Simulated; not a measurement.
# CaH2S2 (model structure) sheet: optical absorption

A sheet has no bulk dielectric constant, so the results for CaH2S2 (model structure) are given per area. The structure is a model built here, which may or may not match a known phase.

Main program and level: unnamed code; DFT, PBE, plane-wave PAW, default files, scalar-relativistic, independent-particle optical response without local fields.

This is a report of a sequence of runs, with most program output left out.

### 1. Set-up

The cell holds 5 atoms: 1 Ca, 2 S and 2 H. Its edges and angles: a = 4.270 Å, b = 4.270 Å, c = 33.814 Å, α = 90.0°, β = 90.0°, γ = 120.0°. All O replaced by S in a single layer of CaH2O2. Vacuum lies along c. The height across the vacuum is the one that the program set for its solve, not the one typed.

### 2. Relaxation

The structure was built or cut out here, so it is relaxed before any spectrum is computed.

This step: DFT, PBE, plane-wave PAW, default files, scalar-relativistic, relaxation.

The input, input.yaml:

```yaml
crystal:
  lattice:
    - [4.26994, 0.0, 0.0]
    - [-2.13497, 3.69787651, 0.0]
    - [0.0, 0.0, 20.208727]
  atoms:
    - { symbol: Ca, position: [0.66666667, 0.33333333, 0.5] }
    - { symbol: S, position: [0.0, 0.0, 0.56768318] }
    - { symbol: S, position: [0.33333333, 0.66666667, 0.43231682] }
    - { symbol: H, position: [0.0, 0.0, 0.62388825] }
    - { symbol: H, position: [0.33333333, 0.66666667, 0.37611175] }
  periodic: [true, true, false]
kpoints:
  mp_grid: { grid: [7, 7, 1] }
scf:
  occupations: { method: fermi_dirac, width: 0.05 }
hamiltonian:
  xc: pbe
  pseudopotentials: { kind: paw }
output:
  forces: true
  stress: true
relax:
  f_tol: 0.02
  max_steps: 50
  cell: {}
```

Launch:

```console
> dft run input.yaml --threads 4 --pin off --max-ram 8192MiB --backend cpu --events-out ev --progress --plain --runs-dir out
```

It took 15 s on 4 threads of Intel Xeon Platinum 8488C (Sapphire Rapids), shared host; peak memory 0.8 GiB.

With the open boundary the program solves in a cell lengthened to 33.8 Å along the normal; volumes below are of that cell.

Relaxation path:

```
step  energy less that of the first step (eV)  largest force component (eV/Å)  volume (Å³)
   1                                   0.0000                          9.5567       533.92
   2                                  -1.3560                          3.6564       546.45
   3                                  -1.6014                          1.0996       563.01
   4                                  -1.7098                          0.1706       563.74
   5                                  -1.7113                          0.0265       566.29
   6                                  -1.7114                          0.0230       568.31
   7                                  -1.7114                          0.0214       569.40
   8                                  -1.7114                          0.0060       570.09
  9*                                  -1.7138                          0.0076       570.09
```

Relaxation steps marked * repeat the geometry before them on a plane-wave basis chosen anew for their cell, so energy and pressure can jump there.

The run keeps the 12 symmetry operations that it works with, so distortions that break them were not tested.

```
cell as run  before  after  change
      a (Å)   4.270  4.412  +3.3 %
      b (Å)   4.270  4.412  +3.3 %
```

The atoms that moved most (Å, along periodic axes as changes of fractional coordinates times the final cell, across vacuum about the mean position):

```
atom     dx     dy      dz  length
  H5  0.000  0.000  -0.157   0.157
  H4  0.000  0.000   0.157   0.157
  S2  0.000  0.000  -0.056   0.056
  S3  0.000  0.000   0.056   0.056
```

The relaxed structure:

```cif
data_structure
_symmetry_space_group_name_H-M 'P 1'
_symmetry_Int_Tables_number 1
_cell_length_a 4.4122
_cell_length_b 4.4122
_cell_length_c 33.8145
_cell_angle_alpha 90.000
_cell_angle_beta 90.000
_cell_angle_gamma 120.000
_cell_volume 570.09
loop_
_atom_site_label
_atom_site_type_symbol
_atom_site_fract_x
_atom_site_fract_y
_atom_site_fract_z
_atom_site_occupancy
Ca1 Ca 0.66667 0.33333 0.29882 1
S2 S 0.00000 0.00000 0.33760 1
S3 S 0.33333 0.66667 0.26004 1
H4 H 0.00000 0.00000 0.37751 1
H5 H 0.33333 0.66667 0.22012 1
```

The relaxation ends with a largest force component of 0.0076 eV/Å.

### 3. Ground state and bands

First the ground state: is it a metal or has it a gap?

This step: DFT, PBE, plane-wave PAW, default files, scalar-relativistic, ground state.

The cell differs from the one that the last finished run ended in (c 33.814 → 20.320 Å).

The input, input.yaml:

```yaml
crystal:
  lattice:
    - [4.4121855135, 0.0, 0.0]
    - [-2.2060927567, 3.8210647409, 0.0]
    - [0.0, 0.0, 20.32]
  atoms:
    - { symbol: Ca, position: [0.6666666667, 0.3333333333, 0.5] }
    - { symbol: S, position: [0.0, 0.0, 0.5645356852] }
    - { symbol: S, position: [0.3333333333, 0.6666666667, 0.4354643148] }
    - { symbol: H, position: [0.0, 0.0, 0.6309532727] }
    - { symbol: H, position: [0.3333333333, 0.6666666667, 0.3690467273] }
kpoints:
  mp_grid: { grid: [7, 7, 1] }
  band_path:
    path:
      - [0.0, 0.0, 0.0]
      - [0.5, 0.0, 0.0]
      - [0.33333333, 0.33333333, 0.0]
      - [0.0, 0.0, 0.0]
    npoints: 20
scf:
  occupations: { method: fermi_dirac, width: 0.05 }
  n_extra_bands: 9
hamiltonian:
  xc: pbe
  pseudopotentials: { kind: paw }
output:
  forces: true
  stress: true
  populations: true
  write_bands: true
  write_density: true
  write_potential: true
  elf: true
  volumetric_format: npy
```

Wall time 4.4 s (4 threads); peak memory 0.67 GiB.

This step gave:

| Quantity | Value |
| --- | --- |
| free energy | -3657.2556 eV |
| Fermi energy | -1.149 eV |
| gap by band count | 3.849 eV |
| electrons | 24 |
| symmetry operations | 12 |
| gap on the k-mesh | 3.849 eV |
| gap on the path | 3.849 eV |
| least direct gap on the path | 3.849 eV |

There is a gap, 3.85 eV on the path, so no carriers' term is needed. The cell is left with forces up to 0.01 eV/Å after its relaxation.

The electronic bands at the labelled points (eV, zero at the Fermi level; v1 is the highest filled band, c1 the lowest empty one):

```
  point     v4     v3     v2     v1    c1    c2    c3    c4
      Γ  -2.96  -2.96  -1.93  -1.93  1.92  2.52  2.55  2.84
halfway  -3.07  -2.88  -2.73  -2.19  2.27  2.54  2.92  3.19
      M  -3.65  -2.92  -2.72  -2.51  1.97  3.30  3.47  3.95
halfway  -3.62  -3.00  -2.92  -2.48  2.29  3.13  3.37  4.17
      K  -3.61  -3.08  -3.08  -2.47  2.87  2.87  3.08  4.53
halfway  -3.05  -2.99  -2.85  -2.27  2.49  2.55  2.99  3.21
      Γ  -2.96  -2.96  -1.93  -1.93  1.92  2.52  2.55  2.84
```

Electrostatic potential energy in the ca plane at fractional y = 0.667, with atoms of S and H within 0.2 Å of it. With pseudopotentials it is smooth inside the atoms' cores, unlike the true potential.

Ten even steps from '0' (-26 eV) to '9' (3 eV), each cell a mean:
```
99999999999999999999998888899999999999999999
99999999999999999999998777889999999999999999
99999999999999999999998778889999999999999999
99999999999999999999998888899999999999999999
99999999999999999999888889999999999999999999
99999999999999999885346899999999999999999999
99999999999999986540002789999999999999999999
99999999999999971010000589999999999999999999
99999999999999983120000689999999999999999999
99999999999999998862004899999999999999999999
99999999999999999998778899999999999999999999
99999999999999999999999888999999999999999999
```
Atoms in or near the plane, at fractional coordinates: S at (0.44, 0.33), H at (0.37, 0.33).

Valence density in the ca plane at fractional y = 0.667, with atoms of S and H within 0.2 Å of it. It is the smooth field of the valence electrons, not physical close to the nuclei.

Ten steps, logarithmic in the rise over the least value, from '0' (0.0 e/Å³) to '9' (1.4 e/Å³), each cell a mean:
```
00000000000000000000112333344555543210000000
00000000000000000000011222345566543210000000
00000000000000000000012233344566543210000000
00000000000000000000123444434455432110000000
00000000000000000001345666543344322100000000
00000000000000000013567888753222211000000000
00000000000000000135789999863211110000000000
00000000000000000137999879864211100000000000
00000000000000000136899989864211100000000000
00000000000000000024678999753222111000000000
00000000000000000012356787643333321100000000
00000000000000000001234555443444432100000000
```
Atoms in or near the plane, at fractional coordinates: S at (0.44, 0.33), H at (0.37, 0.33).

### 4. Spectrum

The spectrum is a sum over vertical transitions between filled and empty bands at the fixed density, so many empty bands are needed.

This step: DFT, PBE, plane-wave PAW, default files, scalar-relativistic, independent-particle optical response without local fields.

input.yaml, the sections that differ from step 3:

```yaml
kpoints:
  mp_grid: { grid: [7, 7, 1] }
scf:
  occupations: { method: fixed }
output:
  optics:
    e_range: [0, 12]
    de: 0.05
    sigma: 0.15
    nscf_kmesh: { grid: [12, 12, 1] }
    bands: { spectra_wanted_up_to: 12 }
# crystal, hamiltonian: as in step 3
```

Elapsed: 21 s, on 4 threads; peak memory 1.4 GiB; 77 s of CPU time.

Numbers from this step:

| Quantity | Value |
| --- | --- |
| static polarisability along x | 1.291 Å |
| onset (0.5 % absorbance, or the direct gap if higher) | 3.851 eV |
| strongest absorbance peak | 6.993 eV |
| peak absorbance | 11.66 % |
| least direct gap on the mesh | 3.849 eV |
| bands summed | 57 |
| spectra valid up to | 15.66 eV |
| program's estimate of the k-sum error in Im epsilon | 0.04 % |
| electrons in the f-sum | 17.64 |

The absorbance of the free sheet, E ∥ x or y has structure finer than the step of the table below, so its rows give means over 0.25 eV, whole bins alone (the curve runs from 0 to 12 eV). Peaks (eV: height): 5.750: 8.80, 7.000: 11.7, 7.550: 9.87, 9.450: 8.79.

Absorbance of the free sheet, E ∥ x or y against photon energy; means over each step:

```
photon energy (eV)  absorbance of the free sheet, E ∥ x or y (%)
              3.25                                             0
              3.50                                       0.00346
              3.75                                         0.227
              4.00                                         0.777
              4.25                                          1.14
              4.50                                          4.54
              4.75                                          5.91
              5.00                                          6.28
              5.25                                          6.29
              5.50                                          6.65
              5.75                                          8.22
              6.00                                          5.46
              6.25                                          5.37
              6.50                                          6.66
              6.75                                          9.97
              7.00                                          11.2
              7.25                                          8.63
              7.50                                          9.22
              7.75                                          8.59
              8.00                                          7.65
              8.25                                          8.26
              8.50                                          6.24
              8.75                                          3.89
              9.00                                          5.98
              9.25                                          8.43
              9.50                                          8.52
              9.75                                          6.81
             10.00                                          6.39
             10.25                                          7.20
             10.50                                          6.18
             10.75                                          5.64
             11.00                                          5.87
             11.25                                          5.77
             11.50                                          4.94
             11.75                                          5.49
```

The Im polarisability per area, E ∥ x or y by photon energy; read off at these points:

```
photon energy (eV)  Im polarisability per area, E ∥ x or y (Å)
             3.500                                      2.1e-4
             3.750                                      0.0732
             4.000                                       0.332
             4.250                                       0.325
             4.500                                        1.82
             4.750                                        2.07
             5.000                                        2.11
             5.250                                        2.01
             5.500                                        1.95
             5.700                                        2.66
             5.750                                        2.64
             6.000                                        1.42
             6.250                                        1.45
             6.500                                        1.64
             6.750                                        2.65
             7.000                                        2.97
             7.250                                        1.96
             7.500                                        2.20
             7.550                                        2.28
             7.750                                        1.87
             8.000                                        1.58
             8.250                                        1.76
             8.500                                        1.24
             8.750                                       0.677
             9.000                                        1.11
             9.250                                        1.58
             9.450                                        1.60
             9.500                                        1.58
             9.750                                        1.15
            10.000                                        1.08
            10.250                                        1.25
            10.500                                       0.966
            10.750                                       0.874
            11.000                                       0.886
            11.250                                       0.848
            11.500                                       0.698
            11.750                                       0.784
            12.000                                       0.796
```

Re polarisability per area, E ∥ x or y against photon energy:

photon energy (eV), Re polarisability per area, E ∥ x or y (Å) and a bar from the least value:
```
     0.00       1.29 ################
     0.25       1.29 ################
     0.50       1.30 ################
     0.75       1.31 ################
     1.00       1.32 ################
     1.25       1.34 ################
     1.50       1.36 ################
     1.75       1.39 ################
     2.00       1.42 #################
     2.25       1.47 #################
     2.50       1.52 #################
     2.75       1.59 ##################
     3.00       1.67 ##################
     3.25       1.79 ###################
     3.50       1.95 #####################
     3.75       2.25 #######################
     4.00       2.38 ########################
     4.25       2.86 ###########################
     4.50       3.20 ##############################
     4.75       2.27 #######################
     5.00       1.80 ###################
     5.25       1.48 #################
     5.50       1.56 ##################
     5.75       0.81 ############
     6.00       0.52 ##########
     6.25       1.13 ##############
     6.50       1.55 ##################
     6.75       1.26 ###############
     7.00       0.34 ########
     7.25      -0.15 #####
     7.50       0.19 #######
     7.75      -0.38 ###
     8.00      -0.24 ####
     8.25      -0.38 ###
     8.50      -0.78 
     8.75      -0.24 ####
     9.00       0.41 #########
     9.25       0.01 ######
     9.50      -0.37 ###
     9.75      -0.55 ##
    10.00      -0.33 ###
    10.25      -0.36 ###
    10.50      -0.52 ##
    10.75      -0.44 ###
    11.00      -0.31 ####
    11.25      -0.48 ##
    11.50      -0.41 ###
    11.75      -0.25 ####
    12.00      -0.42 ###
```

### 5. Static response with local fields

A static field by perturbation theory: the induced potential is included, and the Born charges come with it.

This step: DFT, PBE, plane-wave PAW, default files, scalar-relativistic, static field response by perturbation theory with local fields.

input.yaml, the sections that differ from step 4:

```yaml
crystal:
  lattice:
    - [4.4121855135, 0.0, 0.0]
    - [-2.2060927567, 3.8210647409, 0.0]
    - [0.0, 0.0, 20.32]
  atoms:
    - { symbol: Ca, position: [0.6666666667, 0.3333333333, 0.5] }
    - { symbol: S, position: [0.0, 0.0, 0.5645356852] }
    - { symbol: S, position: [0.3333333333, 0.6666666667, 0.4354643148] }
    - { symbol: H, position: [0.0, 0.0, 0.6309532727] }
    - { symbol: H, position: [0.3333333333, 0.6666666667, 0.3690467273] }
  periodic: [true, true, false]
dielectric: {}
# kpoints, scf, hamiltonian: as in step 4
# output: removed
```

The job ended after 23 s (4 threads; peak memory 1.2 GiB).

Numbers from this step:

* static polarisability along x: 1.142 Å

Polarisability per area with local fields (Å):

```
1.14 0.00 0.00
0.00 1.14 0.00
0.00 0.00 0.34
```

Diagonal elements. Born, by row:

```
atom  Z*xx (e)  Z*yy (e)  Z*zz (e)
 Ca1     2.458     2.458      0.53
  S2    -1.223    -1.223    -0.266
  S3    -1.223    -1.223    -0.266
  H4    -0.006    -0.006         0
  H5    -0.006    -0.006         0
```

The principal values of the polarisability per area with local fields are 0.34, 1.14 and 1.14 Å.

### 6. Results

* gap on the path: 3.85 eV
* least direct gap on the path: 3.85 eV
* static polarisability along x: 1.29 Å
* onset (0.5 % absorbance, or the direct gap if higher): 3.85 eV
* strongest absorbance peak: 6.99 eV
* peak absorbance: 11.7 %
* static polarisability along x (static response with local fields): 1.14 Å

At this level (PBE, independent particles) the CaH2S2 sheet has a static in-plane polarisability of 1.29 Å (1.14 Å with local fields) and absorbs 0.0 % of green light at normal incidence. The gap on the path is direct, 3.85 eV. In the base run the highest peak of the absorbance is 11.7 % of normally incident light, at 6.99 eV (E ∥ x, up to 12 eV). With local fields and the functional's kernel the static response is 1.14 against 1.29 for independent particles (-12 %). In the base spectrum excitons and phonon-assisted transitions are missing, and so are local fields; PBE gaps are as a rule too small, which pulls the onset down and the polarisability up. In the base run ε includes the program's bounded estimate of what the bands above those summed add. In the base run the cell is 20.3 Å high, and the in-plane polarisability is (ε − 1) times that height over 4π; a run in another cell uses its own height.

[Logs are printed without paths, hosts, clocks, repeated set-up lines and the standing remarks that a program may print on its own settings, such as how far it seeks lower states.]

[Hosts, paths, dates, database ids (printed as entryN), source tags and the programs' standing remarks are cut or masked in the printed files.]
